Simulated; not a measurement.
# G0W0 on several functionals: GeSe (Pnma), part 2 of 2

Aim: G0W0 for GeSe (Pnma) on several starting functionals, at one mesh, band count and screening cutoff.

G0W0 on several functionals, plane waves, PAW. Known limits of the many-body steps: not at the basis limit; no spin-orbit coupling; coarse k mesh.

So far. Step 4 (G0W0 on PBE): Against the run with 2×4×4 mesh, 409 empty bands, screening to 100 eV on LDA, the gap moves by +0.013 eV, while the start moved by +0.05 eV. Step 5 (G0W0 on HSE06): Against the run with 2×4×4 mesh, 409 empty bands, screening to 100 eV on PBE, the gap moves by +0.19 eV, while the start moved by +0.51 eV.

The database entry behind the starting cell differs from later determinations by our own check (about 0.3 % short), so it need not match the best structure at ambient conditions.

In doubt: masses and optical values from hybrid runs of this build are listed as unsure (steps 5, 6, 7), which bears on the screening that GW takes from such a start.

### 6. G0W0 on PBE0

This step: G0W0 on PBE0, plane waves, PAW.

Contents of input.yaml:

```yaml
crystal:
  lattice:
    - [10.79, 0.0, 0.0]
    - [0.0, 3.82, 0.0]
    - [0.0, 0.0, 4.38]
  atoms:
    - { symbol: Ge, position: [0.121, 0.75, 0.894] }
    - { symbol: Ge, position: [0.621, 0.75, 0.606] }
    - { symbol: Ge, position: [0.379, 0.25, 0.394] }
    - { symbol: Ge, position: [0.879, 0.25, 0.106] }
    - { symbol: Se, position: [0.852, 0.75, 0.497] }
    - { symbol: Se, position: [0.352, 0.75, 0.003] }
    - { symbol: Se, position: [0.648, 0.25, 0.997] }
    - { symbol: Se, position: [0.148, 0.25, 0.503] }
kpoints:
  mp_grid: { grid: [2, 4, 4] }
hamiltonian:
  xc: pbe0
scf:
  occupations: { method: fixed }
gw:
  n_empty_bands: 409
  ecut_chi: 100
  qp_bands: [v2, c2]
  qp_kpoints: band_edges
  screening: { model: contour_deformation }
```

Started as:

```bash
$ dft run input.yaml --threads 3 --pin off --max-ram 64512MiB --backend cuda --events-out ev --progress --plain --runs-dir out --devices 1 --max-vram 24GiB  # rebuilt from the run's record
```

Numbers of over 12 decimals in the logs are rounded to 6 here.

The program printed:

```text
GPUs: using 1 of 1 available (devices: 1).
[...]
GPU FFT provider: cuFFT
GPU libraries: cuBLAS 13.8.1, cuFFT 12.4.0, cuSOLVER 12.3.2
Crystal: 8 atoms, lattice volume = 180.534 Å³
Basis set: ecut = 420 eV, 3547 PW (Γ)
Bands: 72, of which v1, the nominal top of the filled ones, is band 60 counted from 1 (59 counted from 0)
Symmetry: 8 space group operations
[...]
k-points: 18 of 32
[...]
1    61     10.4704    -8.3731    -3.4480   -11.5523  0.8080    10.2022    10.2016  root
     1    62     10.9661    -9.0907    -3.5526   -12.4302  0.8078    10.7534    10.7530  root
[...]
15    59      6.4749   -15.5816     1.2636   -14.4979  0.7871     6.6544     6.6548  root
    15    60      6.4749   -15.5816     1.2636   -14.4979  0.7871     6.6544     6.6548  root
    15    61     10.9164    -8.9079    -3.4816   -12.1382  0.8062    10.6657    10.6652  root
    15    62     10.9164    -8.9079    -3.4816   -12.1382  0.8062    10.6657    10.6652  root
[key lines of the parts left out:]
Free energy (F): -39066.682358 eV
Fermi energy:    8.123371 eV
```

The job ended after 87 s (1 × NVIDIA H100 80GB HBM3 (shared by 3 runs) with 3 threads of AMD EPYC 7R13 (Zen 3), shared host; peak memory 2.9 GiB; 2.2 min of CPU time).

Numbers from this step:

```yaml
bands_summed: 469
rpa_eps_infinity_on_this_mesh_eigenvalues: 9.044, 9.512, 11.29
plane_waves_in_the_screening_matrix: 397
g0w0_gap_on_the_mesh: 1.414 eV
k_of_the_valence_top: 0, 0, 0
k_of_the_conduction_bottom: 0, 0, 0
starting_gap_on_the_mesh: 1.897 eV
least_direct_g0w0_gap_on_the_computed_points: 1.414 eV
```

Against the run with 2×4×4 mesh, 409 empty bands, screening to 100 eV on HSE06, the gap moves by +0.15 eV, while the start moved by +0.65 eV.

### 7. G0W0 on Hartree-Fock

This step: G0W0 on Hartree-Fock, plane waves, PAW.

Changes to input.yaml since step 6:

```diff
@@ -17,3 +17,3 @@
 hamiltonian:
-  xc: pbe0
+  xc: hf
 scf:
```

The program printed:

```text
GPUs: using 1 of 1 available (devices: 1).
[...]
GPU FFT provider: cuFFT
GPU libraries: cuBLAS 13.8.1, cuFFT 12.4.0, cuSOLVER 12.3.2
Crystal: 8 atoms, lattice volume = 180.534 Å³
Basis set: ecut = 420 eV, 3547 PW (Γ)
Bands: 72, of which v1, the nominal top of the filled ones, is band 60 counted from 1 (59 counted from 0)
Symmetry: 8 space group operations
[...]
k-points: 18 of 32
[...]
1    61     13.9414    -7.6401    -2.8913    -7.6603  0.8757    11.0961    11.0704  root
     1    62     14.6866    -8.3222    -3.0754    -8.3779  0.8745    11.6966    11.6668  root
[...]
15    59      5.2331   -15.8070     1.1532   -15.7630  0.8652     6.3376     6.3422  root
    15    60      5.2331   -15.8070     1.1532   -15.7630  0.8652     6.3376     6.3422  root
    15    61     14.4245    -7.8359    -2.9525    -7.8795  0.8745    11.5432    11.5157  root
    15    62     14.4245    -7.8359    -2.9525    -7.8795  0.8745    11.5432    11.5157  root
[key lines of the parts left out:]
Free energy (F): -38743.875083 eV
Fermi energy:    7.226229 eV
```

The job ended after 2.1 min (1 × NVIDIA H100 80GB HBM3 (shared by 3 runs) with 3 threads; peak memory 2.9 GiB; 2.9 min of CPU time).

Numbers from this step:

```yaml
bands_summed: 469
rpa_eps_infinity_on_this_mesh_eigenvalues: 4.264, 4.357, 4.485
plane_waves_in_the_screening_matrix: 397
g0w0_gap_on_the_mesh: 2.396 eV
k_of_the_valence_top: 0, 0, 0
k_of_the_conduction_bottom: 0, 0, 0
starting_gap_on_the_mesh: 6.163 eV
least_direct_g0w0_gap_on_the_computed_points: 2.396 eV
```

Against the run with 2×4×4 mesh, 409 empty bands, screening to 100 eV on PBE0, the gap moves by +0.98 eV, while the start moved by +4.27 eV.

### 8. The starts together

All on the 2×4×4 mesh with 409 empty bands and screening to 100 eV. Times are wall times on 1 × NVIDIA H100 80GB HBM3 (shared by 3 runs) with 3 threads of AMD EPYC 7R13 (Zen 3), shared host, good to a factor of about two.

| start | starting gap (eV) | shift (eV) | G0W0 gap (eV) | RPA ε∞ (harmonic mean) | Z (valence, conduction) | time |
| --- | --- | --- | --- | --- | --- | --- |
| PBEsol | 0.68 | +0.38 | 1.06 | 16.18 | 0.75, 0.77 | 26 s |
| LDA | 0.68 | +0.38 | 1.06 | 16.13 | 0.75, 0.77 | 34 s |
| PBE | 0.73 | +0.34 | 1.08 | 15.53 | 0.75, 0.77 | 20 s |
| HSE06 | 1.24 | +0.02 | 1.27 | 11.69 | 0.78, 0.80 | 1.7 min |
| PBE0 | 1.90 | −0.48 | 1.41 | 9.86 | 0.80, 0.81 | 87 s |
| Hartree-Fock | 6.16 | −3.77 | 2.40 | 4.37 | 0.87, 0.88 | 2.1 min |

The parts of the quasiparticle energy at the two band edges (eV; QP = start + Σx + Σc − Vxc):

| run | edge | start | Σx | Σc | Vxc | Z | QP |
| --- | --- | --- | --- | --- | --- | --- | --- |
| PBEsol | valence top | 8.66 | -16.42 | 1.04 | -15.15 | 0.75 | 8.43 |
| PBEsol | conduction bottom | 9.34 | -8.68 | -3.43 | -12.26 | 0.77 | 9.49 |
| LDA | valence top | 8.46 | -16.50 | 1.00 | -15.44 | 0.75 | 8.40 |
| LDA | conduction bottom | 9.15 | -8.73 | -3.48 | -12.53 | 0.77 | 9.46 |
| PBE | valence top | 8.79 | -16.49 | 1.09 | -15.09 | 0.75 | 8.48 |
| PBE | conduction bottom | 9.53 | -8.66 | -3.41 | -12.10 | 0.77 | 9.56 |
| HSE06 | valence top | 8.46 | -16.52 | 1.07 | -15.40 | 0.78 | 8.40 |
| HSE06 | conduction bottom | 9.70 | -8.38 | -3.40 | -11.75 | 0.80 | 9.67 |

For a hybrid start, Vxc holds its share of exact exchange.

### 9. Summary of results

```yaml
g0w0_pbesol: 1.06 eV (start 0.68 eV)
g0w0_lda: 1.06 eV (start 0.68 eV)
g0w0_pbe: 1.08 eV (start 0.73 eV)
g0w0_hse06: 1.27 eV (start 1.24 eV)
g0w0_pbe0: 1.41 eV (start 1.90 eV)
g0w0_hartree_fock: 2.40 eV (start 6.16 eV)
known_limits: not at the basis limit; no spin-orbit coupling; coarse k mesh
```

The starting gaps span 5.48 eV and the G0W0 gaps 1.33 eV. Between PBEsol and Hartree-Fock, 1.33 eV of the 5.48 eV survives, 24 %. Hartree-Fock screens less than PBEsol (ε∞ 4.37 against 16.18). Of the 1.33 eV by which its G0W0 gap is higher, the correlation part gives +0.65 eV, and exchange with the one-particle terms, which follow the orbitals, +0.69 eV. On PBE0 and Hartree-Fock the correction is negative: that start lies above its own G0W0 value. The smallest correction, +0.02 eV, is on HSE06, the start nearest to reproducing itself. Bands and cutoff are finite, so the gap is not at the basis limit. The miss can reach some tenths of an eV and take either sign; the mesh is an error of its own. The 2×4×4 mesh is coarse for this cell (its supercell is 15 Å along the shortest edge). The RPA ε∞ on it, from the PBEsol start, is 13.57, 14.56 and 23.26; such meshes misread the long-range screening, most where the gap is narrow. The program warns that the mesh is coarse for exact exchange, which bears on the hybrid start's gap. The many-body steps are scalar-relativistic: spin-orbit coupling is not in them.

[Paths, hosts, dates, memory and timing lines, banners, echoed tables and standing remarks are left out of the program output.]

[Logs are printed without paths, hosts, clocks, repeated set-up lines and the standing remarks that a program may print on its own settings, such as how far it seeks lower states.]

[Runs of the session that timed out or met a known fault of the program may be left out.]

[Cells called generated may have been cut or substituted from an entry of the Crystallography Open Database or the Materials Project.]

[Hosts, paths, dates, database ids (printed as entryN), source tags and the programs' standing remarks are cut or masked in the printed files.]
